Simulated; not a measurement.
# Monolayer InSe: surface electronic structure

Aim: the bands that angle-resolved photoemission would see on monolayer InSe, and the vacuum level. Spin–orbit coupling is left out of the bands unless a step names it.

What experiments report for this system:
- Band energy, depth of valence band inversion: VBM (along Gamma-K) above the upper valence band at Gamma: 50 meV (micro-ARPES; exfoliated monolayer under graphene; 100 K; Noisy data; graphene-covered monolayer; inversion depth small compared with its uncertainty). “Indirect to direct gap crossover in two-dimensional InSe revealed by ARPES”, 2019, arxiv:1901.06943.

Main program and level: unnamed code; DFT, PBEsol, plane-wave PAW, default files, scalar-relativistic.

## Step 1: Set-up

The cell holds 4 atoms: 2 Se and 2 In. Its edges and angles: a = 4.000 Å, b = 4.000 Å, c = 20.358 Å, α = 90.0°, β = 90.0°, γ = 120.0°. It derives from InSe. How the cell was made: sheets cut from a layered crystal; 1 sheet; fields of 0 to 0.4 V/Å follow. Regions: L1, 1 atom (1 Se); L2, 1 atom (1 In); L3, 1 atom (1 In); rest, 1 atom (1 Se). Vacuum lies along c.

## Step 2: Relaxation

The cut or typed positions aren't at rest, and spectra shift with geometry, so the relaxation comes first. A dispersion term is on.

Contents of input.yaml:

```yaml
crystal:
  lattice:
    - [4.0, 0.0, 0.0]
    - [-2.0, 3.464101615, 0.0]
    - [0.0, 0.0, 20.357712]
  atoms:
    - { symbol: Se, position: [0.333333333, 0.666666667, 0.631589247] }
    - { symbol: In, position: [0.666666667, 0.333333333, 0.569360054] }
    - { symbol: In, position: [0.666666667, 0.333333333, 0.43080578] }
    - { symbol: Se, position: [0.333333333, 0.666666667, 0.368410753] }
kpoints:
  mp_grid: { grid: [6, 6, 1] }
scf:
  occupations: { method: fermi_dirac, width: 0.02 }
  n_extra_bands: 8
hamiltonian:
  xc: pbesol
  pseudopotentials: { kind: paw }
  dispersion: d3bj
output:
  forces: true
  write_potential: true
  volumetric_format: []
relax:
  f_tol: 0.03
  max_steps: 45
```

Run with:

```bash
dft run input.yaml --threads 4 --pin off --max-ram 11264MiB --backend cpu --events-out ev --progress --plain --runs-dir out
```

Numbers of over 12 decimals in the logs are rounded to 6 here.

The program printed:

```text
scf.n_extra_bands = 8 over 29 filled bands (N_el = 58.0): the run solves 37 bands
Engine: dft, aarch64-unknown-linux-gnu
Pseudopotentials: kind: paw
Pseudopotential: Se, paw, valence charge 16, recommended cutoff 420 eV (normal), Se.paw
Pseudopotential: In, paw, valence charge 13, recommended cutoff 420 eV (normal), In.paw
Functional definition: PBEsol
  exchange = pbesol_x
  correlation = pbesol_c
Crystal: 4 atoms, lattice volume = 282.085 Å³
Basis set: ecut = 420 eV, 5553 PW (Γ), exchange–correlation on 54×54×288 points (8 copies of the dense FFT grid, shifted against one another)
Bands: 37, of which v1, the nominal top of the filled ones, is band 29 counted from 1 (28 counted from 0)
Symmetry: 6 space group operations
Space group: P3m1 (ITA 156), of the structure as read, at distance tolerance 6.6e-5 Å
k-points: 7 of 36 (time reversal used)
Non-local potential: Se, projectors of the file, l = 0: 2, l = 1: 2, l = 2: 3, l = 3: 1
Non-local potential: In, projectors of the file, l = 0: 2, l = 1: 2, l = 2: 2, l = 3: 2
PAW form: soft (Blöchl's): semilocal exchange-correlation on the pseudo side does not see the compensation charge
PAW frozen core: Se, regenerated for the run's functional, and the local potential with it (the file was generated under x = pbe(κ = 0.804, μ = 0.219515), c = pbe(β = 0.066725))
PAW frozen core: In, regenerated for the run's functional, and the local potential with it (the file was generated under x = pbe(κ = 0.804, μ = 0.219515), c = pbe(β = 0.066725))
PAW one-centre angular grid: Se, 590 points (default); XC on 64 Gauss nodes
PAW one-centre angular grid: In, 590 points (default); XC on 64 Gauss nodes
Initial density: superposition of atomic densities (neutral atoms: chi_scale 0, normalization atom), corrected by the library's trained network
Initial wavefunctions: pseudopotential atomic-orbital guess
Functional: x = pbesol(κ = 0.804, μ = 0.123457), c = pbesol(β = 0.046)
SCF iter   1: F=—  HF=-21901.928231 eV  |F-HF|=—  |Δ(HF+E_count)|=         —  Δρ=3.04e-3  dr2=6.51e-2  ethr=1.77e-3  ⟨swp⟩=8.0  Hψ=1243  notcnv=0
preconditioner: auto → Resta (q_TF=auto, 2.096 Å⁻¹)  ε∞=1.9  [insulator: Δε(μ)=1.574 eV  Ē_g=14.481 eV  σ=0.020 eV  W_gap=1.00  n_scr=54 (ndim 8)  ℏωp=13.6 eV  f_vac=0.584  D(μ)=0.00/eV (n_scr^D=0)  ε∞_Penn≈1.9  vacuum switching on, ρ_ref=1.5e-2 e/Å³]
SCF iter   2: F=—  HF=-21901.917531 eV  |F-HF|=—  |Δ(HF+E_count)|=   1.07e-2  Δρ=1.22e-3  dr2=1.65e-2  ethr=1.12e-4  ⟨swp⟩=3.0  Hψ=415  notcnv=0  defer=18
SCF iter   3: F=—  HF=-21901.914896 eV  |F-HF|=—  |Δ(HF+E_count)|=   2.64e-3  Δρ=5.47e-4  dr2=1.05e-3  ethr=2.84e-5  ⟨swp⟩=3.0  Hψ=335  notcnv=0  defer=18
SCF iter   4: F=—  HF=-21901.915010 eV  |F-HF|=—  |Δ(HF+E_count)|=   1.14e-4  Δρ=1.92e-4  dr2=1.03e-4  ethr=1.81e-6  ⟨swp⟩=2.3  Hψ=384  notcnv=0  defer=18
SCF iter   5: F=—  HF=-21901.915069 eV  |F-HF|=—  |Δ(HF+E_count)|=   5.90e-5  Δρ=7.37e-5  dr2=1.00e-4  ethr=1.78e-7  ⟨swp⟩=2.0  Hψ=380  notcnv=0  defer=18
SCF iter   6: F=-21901.915043 eV  HF=-21901.915060 eV  |F-HF|=1.70e-5  |Δ(HF+E_count)|=   8.95e-6  Δρ=3.29e-5  dr2=1.98e-5  ethr=3.88e-8  ⟨swp⟩=10.1  Hψ=2052  notcnv=0
SCF 1 converged in 6 iterations: F = -21901.915043 eV  dr2 = 1.98e-5
  greatest PAW one-centre occupation: 1.000 electrons in one spin orbital (limit 2), on the Se atom at site 0 (counted from 0), in its partial waves of l = 2
relax step   1: F+E_penalty+E_count = -21901.91504272 eV  Δ(F+E_penalty+E_count) = +0.000e0 eV  max|allowed force component| = 3.433e-1 eV/Å  Δτ_max = 0.0000 Å  (6 SCF iters, dr2 threshold 2.25e-5 eV, accepted)
Initial density: handed on by an earlier stage of this run
Initial wavefunctions: those handed on with the density
iter 1 solved again at ethr=6.33e-5 eV; its pass at ethr=3.10e-3 eV (dr2=3.67e-2 eV) is discarded
SCF iter   1: F=—  HF=-21901.800904 eV  |F-HF|=—  |Δ(HF+E_count)|=         —  Δρ=4.88e-3  dr2=3.69e-2  ethr=6.33e-5  ⟨swp⟩=2.0  Hψ=1196  notcnv=0  defer=21
preconditioner: auto → Resta (q_TF=auto, 2.096 Å⁻¹)  ε∞=1.9  [insulator: Δε(μ)=1.726 eV  Ē_g=14.643 eV  σ=0.020 eV  W_gap=1.00  n_scr=54 (ndim 8)  ℏωp=13.6 eV  f_vac=0.596  D(μ)=0.00/eV (n_scr^D=0)  ε∞_Penn≈1.9  vacuum switching on, ρ_ref=1.6e-2 e/Å³]
SCF iter   2: F=—  HF=-21901.794926 eV  |F-HF|=—  |Δ(HF+E_count)|=   5.98e-3  Δρ=2.19e-3  dr2=8.99e-3  ethr=6.33e-5  ⟨swp⟩=3.0  Hψ=422  notcnv=0  defer=21
SCF iter   3: F=—  HF=-21901.794317 eV  |F-HF|=—  |Δ(HF+E_count)|=   6.09e-4  Δρ=1.10e-3  dr2=3.43e-3  ethr=1.55e-5  ⟨swp⟩=2.7  Hψ=312  notcnv=0  defer=21
SCF iter   4: F=—  HF=-21901.794135 eV  |F-HF|=—  |Δ(HF+E_count)|=   1.82e-4  Δρ=1.64e-4  dr2=1.32e-4  ethr=5.91e-6  ⟨swp⟩=2.0  Hψ=318  notcnv=0  defer=21
SCF iter   5: F=—  HF=-21901.794137 eV  |F-HF|=—  |Δ(HF+E_count)|=   1.53e-6  Δρ=7.14e-5  dr2=6.59e-5  ethr=2.27e-7  ⟨swp⟩=2.0  Hψ=427  notcnv=0  defer=21
SCF iter   6: F=—  HF=-21901.794131 eV  |F-HF|=—  |Δ(HF+E_count)|=   6.02e-6  Δρ=4.00e-5  dr2=1.21e-5  ethr=1.14e-7  ⟨swp⟩=2.0  Hψ=264  notcnv=0  defer=21
SCF iter   7: F=-21901.794131 eV  HF=-21901.794131 eV  |F-HF|=3.53e-7  |Δ(HF+E_count)|=   7.37e-8  Δρ=1.56e-5  dr2=1.09e-6  ethr=1.27e-8  ⟨swp⟩=10.7  Hψ=2240  notcnv=0
SCF 2 converged in 7 iterations: F = -21901.794131 eV  dr2 = 1.09e-6
  greatest PAW one-centre occupation: 1.000 electrons in one spin orbital (limit 2), on the Se atom at site 3 (counted from 0), in its partial waves of l = 2
relax step   2: F+E_penalty+E_count = -21901.79413052 eV  Δ(F+E_penalty+E_count) = +1.209e-1 eV  max|allowed force component| = 1.517e0 eV/Å  Δτ_max = 0.1312 Å  (7 SCF iters, dr2 threshold 7.37e-6 eV, rejected (line search))
SCF iter   1: F=—  HF=-21901.923670 eV  |F-HF|=—  |Δ(HF+E_count)|=         —  Δρ=3.09e-3  dr2=1.60e-2  ethr=2.34e-4  ⟨swp⟩=5.4  Hψ=800  notcnv=0  defer=18
preconditioner: auto → Resta (q_TF=auto, 2.096 Å⁻¹)  ε∞=1.9  [insulator: Δε(μ)=1.648 eV  Ē_g=14.564 eV  σ=0.020 eV  W_gap=1.00  n_scr=54 (ndim 8)  ℏωp=13.6 eV  f_vac=0.587  D(μ)=0.00/eV (n_scr^D=0)  ε∞_Penn≈1.9  vacuum switching on, ρ_ref=1.5e-2 e/Å³]
SCF iter   2: F=—  HF=-21901.920810 eV  |F-HF|=—  |Δ(HF+E_count)|=   2.86e-3  Δρ=1.31e-3  dr2=3.68e-3  ethr=2.75e-5  ⟨swp⟩=3.0  Hψ=504  notcnv=0  defer=20
SCF iter   3: F=—  HF=-21901.920544 eV  |F-HF|=—  |Δ(HF+E_count)|=   2.67e-4  Δρ=6.98e-4  dr2=1.43e-3  ethr=6.35e-6  ⟨swp⟩=2.1  Hψ=325  notcnv=0  defer=20
SCF iter   4: F=—  HF=-21901.920435 eV  |F-HF|=—  |Δ(HF+E_count)|=   1.09e-4  Δρ=1.31e-4  dr2=1.02e-4  ethr=2.47e-6  ⟨swp⟩=2.0  Hψ=282  notcnv=0  defer=20
SCF iter   5: F=—  HF=-21901.920449 eV  |F-HF|=—  |Δ(HF+E_count)|=   1.38e-5  Δρ=7.14e-5  dr2=1.04e-4  ethr=1.75e-7  ⟨swp⟩=2.9  Hψ=441  notcnv=0  defer=20
SCF iter   6: F=—  HF=-21901.920437 eV  |F-HF|=—  |Δ(HF+E_count)|=   1.22e-5  Δρ=3.17e-5  dr2=2.63e-6  ethr=1.75e-7  ⟨swp⟩=1.4  Hψ=242  notcnv=0  defer=20
SCF iter   7: F=—  HF=-21901.920497 eV  |F-HF|=—  |Δ(HF+E_count)|=   6.06e-5  Δρ=6.95e-6  dr2=1.60e-7  ethr=4.53e-9  ⟨swp⟩=3.0  Hψ=437  notcnv=0  defer=20
SCF iter   8: F=-21901.920497 eV  HF=-21901.920497 eV  |F-HF|=8.74e-9  |Δ(HF+E_count)|=   3.74e-8  Δρ=2.19e-6  dr2=1.35e-8  ethr=1.72e-10  ⟨swp⟩=9.6  Hψ=1860  notcnv=0
SCF 3 converged in 8 iterations: F = -21901.920497 eV  dr2 = 1.35e-8
relax step   3: F+E_penalty+E_count = -21901.92049718 eV  Δ(F+E_penalty+E_count) = -5.454e-3 eV  max|allowed force component| = 2.706e-1 eV/Å  Δτ_max = 0.0540 Å  (8 SCF iters, accepted)
[...]
relax step   4: F+E_penalty+E_count = -21901.92567920 eV  Δ(F+E_penalty+E_count) = -5.182e-3 eV  max|allowed force component| = 1.283e-2 eV/Å  Δτ_max = 0.0199 Å  (6 SCF iters, dr2 threshold 4.57e-6 eV, accepted)
iter 1 solved again at ethr=4.63e-10 eV; its pass at ethr=3.10e-3 eV (dr2=2.69e-7 eV) is discarded
SCF iter   1: F=—  HF=-21901.925674 eV  |F-HF|=—  |Δ(HF+E_count)|=         —  Δρ=7.05e-6  dr2=2.69e-7  ethr=4.63e-10  ⟨swp⟩=1.0  Hψ=686  notcnv=0  defer=18
preconditioner: auto → Resta (q_TF=auto, 2.096 Å⁻¹)  ε∞=1.9  [insulator: Δε(μ)=1.618 eV  Ē_g=14.535 eV  σ=0.020 eV  W_gap=1.00  n_scr=54 (ndim 8)  ℏωp=13.6 eV  f_vac=0.586  D(μ)=0.00/eV (n_scr^D=0)  ε∞_Penn≈1.9  vacuum switching on, ρ_ref=1.5e-2 e/Å³]
SCF iter   2: F=—  HF=-21901.925679 eV  |F-HF|=—  |Δ(HF+E_count)|=   5.06e-6  Δρ=4.46e-6  dr2=1.91e-7  ethr=4.63e-10  ⟨swp⟩=2.0  Hψ=269  notcnv=0  defer=18
SCF iter   3: F=-21901.925679 eV  HF=-21901.925679 eV  |F-HF|=8.77e-9  |Δ(HF+E_count)|=   8.22e-9  Δρ=2.91e-6  dr2=4.76e-8  ethr=1.72e-10  ⟨swp⟩=7.9  Hψ=1613  notcnv=0
SCF 5 converged in 3 iterations: F = -21901.925679 eV  dr2 = 4.76e-8
relax step   5: F+E_penalty+E_count = -21901.92567932 eV  Δ(F+E_penalty+E_count) = -1.206e-7 eV  max|allowed force component| = 1.298e-2 eV/Å  Δτ_max = 0.0000 Å  (3 SCF iters, accepted)
NSCF: frozen V_eff on 7 k-points
the band table was solved once a step of the walk had ended and its energy, with any forces and stress, was formed, with the checks that follow a solve (1404 applications of the Hamiltonian). They found nothing against the state; the energy, forces and stress were not computed again (output.eigenvalues in the input reference)
WARN: The output density's exchange-correlation potential varies sharply where the density is thin. Do not read a vacuum level from v_tot or v_xc, or from such a field of the output density. On a cell that repeats whose density bears no net charge and no dipole along the vacuum's axis use v_es (v_loc + v_h of the components); under efield.dipole_correction with no amplitude use v_es + v_field, which holds any externa [...]
SCF converged after 3 iterations
Free energy (F): -21901.925679 eV
Harris-Foulkes:  -21901.925679 eV  (|F-HF|=8.77e-9)
Internal energy: -21901.925679 eV  (E = F + TS)
E sigma→0 (E₀):  -21901.925679 eV
Fermi energy:    -0.025232 eV
--- Per-component energies (eV) ---
  E_band       = -1339.853755
  E_kinetic    = 723.546025
  E_local      = -36775.617332  (includes V_loc(G=0)·N_el)
  E_nonlocal   = -448.542003
  E_hartree    = 17863.087916
  E_xc         = -632.879045
  E_vxc        = -394.925527  (∫ρ·V_xc dr)
  E_paw        = -11904.107784  (= ΣΔE_a)
  E_vpaw       = -170.486595  (= ΣTr[D̂ρ^β])
  E_aug_tail   = -0.001153  (compensation charges beyond the density's cutoff)
  E_ewald      = 9270.917988
  E_disp       = -0.818997  (pairwise vdW)
  E_core_change = 2.488706  (= ΣΔE_core)
  E_smearing   = -0.000000  (= −TS)
  E_closure    = -0.000000  (closes the sum)
  Σ components = -21901.925679   (vs F -21901.925679, Δ=0.00e0)
--- Forces (eV/Å), atoms counted from 1 ---
  atom   1  Se     0.00000000    -0.00000000     0.00183376
  atom   2  In    -0.00000000     0.00000000     0.01298902
  atom   3  In     0.00000000     0.00000000    -0.00867084
  atom   4  Se     0.00000000    -0.00000000    -0.00612407
  max |Σ_I F_I| component: 2.79e-5 eV/Å
--- Band table (eV; the first three rows and the last of 7) ---
  k-point 0: bands = [... 25 lower, -1.3517, -1.2693, -1.2693, -0.9269, 0.7660, 1.9175, 4.1836, 4.1836, ... 4 higher]
  k-point 1: bands = [... 25 lower, -2.3353, -1.6751, -1.5547, -0.8524, 1.7453, 2.5851, 3.5458, 4.4151, ... 4 higher]
  k-point 2: bands = [... 25 lower, -2.6110, -2.2133, -2.0378, -1.2155, 1.5829, 1.8391, 3.6717, 3.9469, ... 4 higher]
  k-point 6: bands = [... 25 lower, -3.7354, -2.6614, -2.1626, -1.9846, 1.6545, 2.3935, 3.1999, 4.2072, ... 4 higher]
--- Relaxed structure (5 steps of the walk, 4 accepted, 0 SCFs on fresh bases) ---
  F+E_penalty+E_count = -21901.92567932 eV   max|allowed force component| = 1.298e-2 eV/Å
  atoms:
    - { symbol: Se, position: [0.333333, 0.666667, 0.630163] }
    - { symbol: In, position: [0.666667, 0.333333, 0.567668] }
    - { symbol: In, position: [0.666667, 0.333333, 0.432399] }
    - { symbol: Se, position: [0.333333, 0.666667, 0.369936] }
```

Wall time 6.6 s (4 threads of Arm Neoverse V2, shared host); peak memory 0.57 GiB; 23 s of CPU time.

The steps of the relaxation:

```csv
step,energy less that of the first step (eV),largest force component (eV/Å)
1,0.0000,0.3433
2,0.1209,1.5167
3,-0.0055,0.2706
4,-0.0106,0.0128
5,-0.0106,0.0130
```

Relaxation step 2 was tried and not accepted.

Forces are held to the 6 operations that the run works with; a distortion that breaks them can't arise in this run.

The atoms that moved most (Å):

| atom | dx | dy | dz | length |
| --- | --- | --- | --- | --- |
| In2 | 0.000 | 0.000 | -0.034 | 0.034 |
| In3 | 0.000 | 0.000 | 0.032 | 0.032 |
| Se4 | 0.000 | 0.000 | 0.031 | 0.031 |
| Se1 | 0.000 | 0.000 | -0.029 | 0.029 |

Final coordinates:

```xyz
4
Lattice="4.0000 0.0000 0.0000 -2.0000 3.4641 0.0000 0.0000 0.0000 20.3577" Properties=species:S:1:pos:R:3
Se    0.0000    2.3094   12.8287
In    2.0000    1.1547   11.5564
In    2.0000    1.1547    8.8026
Se    0.0000    2.3094    7.5310
```

This step gave:

```yaml
free_energy: -21901.9257 eV
fermi_energy: -0.02523 eV
symmetry_operations: 6
gap_on_the_k_mesh: 1.618 eV
ionisation_potential_upper_face: 5.981 eV
upper_vacuum_level_less_the_lowest_empty_level_kohn_sham_affinity: 4.362 eV
ionisation_potential_lower_face: 5.981 eV
```

The relaxation ends 2.7 meV an atom lower, with a largest force component of 0.013 eV/Å.

## Step 3: Bands by layer

The main run: bands along the zone's path, the projected DOS and the planar potential.

Contents of input.yaml:

```yaml
crystal:
  lattice:
    - [3.9999999999, 0.0, 0.0]
    - [-2.0, 3.4641016151, 0.0]
    - [0.0, 0.0, 20.357712]
  atoms:
    - { symbol: Se, position: [0.3333333333, 0.6666666667, 0.6301631513] }
    - { symbol: In, position: [0.6666666667, 0.3333333333, 0.5676680796] }
    - { symbol: In, position: [0.6666666667, 0.3333333333, 0.4323987296] }
    - { symbol: Se, position: [0.3333333333, 0.6666666667, 0.3699358735] }
kpoints:
  mp_grid: { grid: [6, 6, 1] }
scf:
  occupations: { method: fermi_dirac, width: 0.02 }
  n_extra_bands: 8
hamiltonian:
  xc: pbesol
  pseudopotentials: { kind: paw }
output:
  forces: true
  write_potential: true
  volumetric_format: []
  dos:
    projected: true
    de: 0.05
    e_range: [-30, 12]
    method: { smearing: { sigma: 0.12, scheme: gaussian } }
  eigenstates:
    kpoints:
      - [0.33333333, 0.33333333, 0.0]
      - [0.31666667, 0.31666667, 0.0]
      - [0.3, 0.3, 0.0]
      - [0.28333333, 0.28333333, 0.0]
      - [0.26666667, 0.26666667, 0.0]
      - [0.25, 0.25, 0.0]
      # [... 40 more points ...]
      - [0.36666667, 0.26666667, 0.0]
      - [0.35, 0.3, 0.0]
    e_range: [-8.0, 6.0]
    unfold:
      supercell_matrix: [[1, 0, 0], [0, 1, 0], [0, 0, 1]]
      layers:
        axis: 3
        edges: [0.17345, 0.435758, 0.435858, 0.564046, 0.564146, 0.826649]
```

The program printed:

```text
Warning: the atoms were moved onto the symmetric positions of the space group found under crystal.symmetry.tolerance 1.0e-5 (fractional; no operation is sought that the atoms, as they stand in a round, miss by more than twice it, and no atom is moved by as much as it), and the run uses the moved positions. Before a round's move an operation carried an atom to 3.28e-4 Å from where it should land, the largest such dist [...]
[...]
Crystal: 4 atoms, lattice volume = 282.085 Å³
Basis set: ecut = 420 eV, 5553 PW (Γ), exchange–correlation on 54×54×288 points (8 copies of the dense FFT grid, shifted against one another)
Bands: 37, of which v1, the nominal top of the filled ones, is band 29 counted from 1 (28 counted from 0)
Symmetry: 12 space group operations
[...]
k-points: 7 of 36 (time reversal used)
[...]
SCF iter   1: F=—  HF=-21901.118921 eV  |F-HF|=—  |Δ(HF+E_count)|=         —  Δρ=3.00e-3  dr2=5.90e-2  ethr=1.77e-3  ⟨swp⟩=8.0  Hψ=1242  notcnv=0
[...]
SCF iter   7: F=-21901.106683 eV  HF=-21901.106683 eV  |F-HF|=1.72e-8  |Δ(HF+E_count)|=   3.32e-7  Δρ=3.06e-6  dr2=3.50e-8  ethr=1.72e-10  ⟨swp⟩=17.3  Hψ=2158  notcnv=0
SCF 1 converged in 7 iterations: F = -21901.106683 eV  dr2 = 3.50e-8
[...]
NSCF: frozen V_eff on 48 k-points
SCF converged after 7 iterations
Free energy (F): -21901.106683 eV
[...]
Internal energy: -21901.106683 eV  (E = F + TS)
E sigma→0 (E₀):  -21901.106683 eV
Fermi energy:    -0.025234 eV
[...]
--- Forces (eV/Å), atoms counted from 1 ---
  atom   1  Se     0.00000000    -0.00000000     0.06279055
  atom   2  In    -0.00000000     0.00000000     0.04520206
  atom   3  In    -0.00000000     0.00000000    -0.04520206
  atom   4  Se     0.00000000    -0.00000000    -0.06279055
  max |Σ_I F_I| component: 2.78e-17 eV/Å
--- Band table (eV; the first three rows and the last of 7) ---
  k-point 0: bands = [... 25 lower, -1.3517, -1.2693, -1.2693, -0.9269, 0.7660, 1.9176, 4.1836, 4.1836, ... 4 higher]
  k-point 1: bands = [... 25 lower, -2.3353, -1.6750, -1.5547, -0.8524, 1.7453, 2.5851, 3.5459, 4.4151, ... 4 higher]
  k-point 2: bands = [... 25 lower, -2.6110, -2.2133, -2.0378, -1.2156, 1.5829, 1.8392, 3.6718, 3.9469, ... 4 higher]
  k-point 6: bands = [... 25 lower, -3.7354, -2.6614, -2.1626, -1.9847, 1.6545, 2.3935, 3.1999, 4.2072, ... 4 higher]
```

It took 10 s on 4 threads; peak memory 0.73 GiB; 40 s of CPU time.

Reading the cycles: dr2 is the Hartree energy of the density residual (eV), the measure of convergence; HF is the Harris–Foulkes estimate of the energy, which meets the free energy F at convergence.

Numbers from this step:

```
free energy                                    : -21901.1067 eV
symmetry operations                            : 12
zero of energy                                 : valence-band maximum
share of occupied states in no projected shell : 0.003 of the occupied states in the window
```

A(k,E), total over k along the path and E. Zero: valence-band maximum.

Values in eV⁻¹, 12 rows by 16 columns, each cell a mean:
```
1.0 0.8 1.0 1.0 0.9 1.1 0.8 1.0 1.1 1.4 1.8 1.9 1.9 2.3 1.4 1.1
1.2 1.4 1.9 1.9 1.4 1.1 0.2 0.6 1.0 0.5 0.1 0.1 0.1 0.1 0.6 1.2
1.0 1.0 0.4 0.2 0.9 0.8 0.9 0.8 1.1 1.6 1.8 1.8 1.8 1.8 1.3 1.0
0.0 0.0 0.0 0.0 0.0 0.3 1.0 0.6 0.1 0.0 0.1 0.1 0.1 0.1 0.0 0.0
0.0 0.0 0.0 0.1 0.5 0.5 0.3 0.4 0.5 0.2 0.1 0.0 0.0 0.0 0.0 0.0
0.2 0.8 0.9 0.9 1.5 3.3 4.4 4.0 2.5 1.6 1.2 1.0 0.6 0.6 0.4 0.2
2.6 1.3 1.6 2.9 2.5 1.4 0.1 0.6 1.9 2.0 2.7 2.9 3.4 3.0 2.1 2.8
1.0 2.3 2.3 1.1 0.5 0.1 0.2 0.2 0.2 1.0 1.0 1.0 1.0 1.5 1.9 1.0
1.0 0.4 0.1 0.7 0.9 0.9 1.0 1.0 0.9 0.9 0.2 0.1 0.1 0.1 0.4 1.0
0.8 0.9 0.9 0.4 0.1 0.0 0.0 0.0 0.0 0.1 0.9 0.8 0.8 0.8 0.9 0.9
1.1 1.0 0.9 1.1 0.9 1.0 0.8 0.9 0.9 1.0 0.9 1.1 1.1 1.2 1.0 1.1
0.0 0.0 0.0 0.0 0.0 0.0 0.0 0.0 0.0 0.0 0.0 0.0 0.1 0.1 0.0 0.0
```
Columns: k along the path (Å⁻¹) from 0 to 2.48; rows upwards: E (eV) from -6.87 to 4.93.

(Part 1 of 4 ends here.)

[Logs are printed without paths, hosts, clocks, repeated set-up lines and the standing remarks that a program may print on its own settings, such as how far it seeks lower states.]

[Hosts, paths, dates, database ids (printed as entryN), source tags and the programs' standing remarks are cut or masked in the printed files.]

[Maps of the electrostatic potential energy from the program leave out the sawtooth potential of an applied field or a dipole correction, so their vacuum need not be flat; work functions include it.]
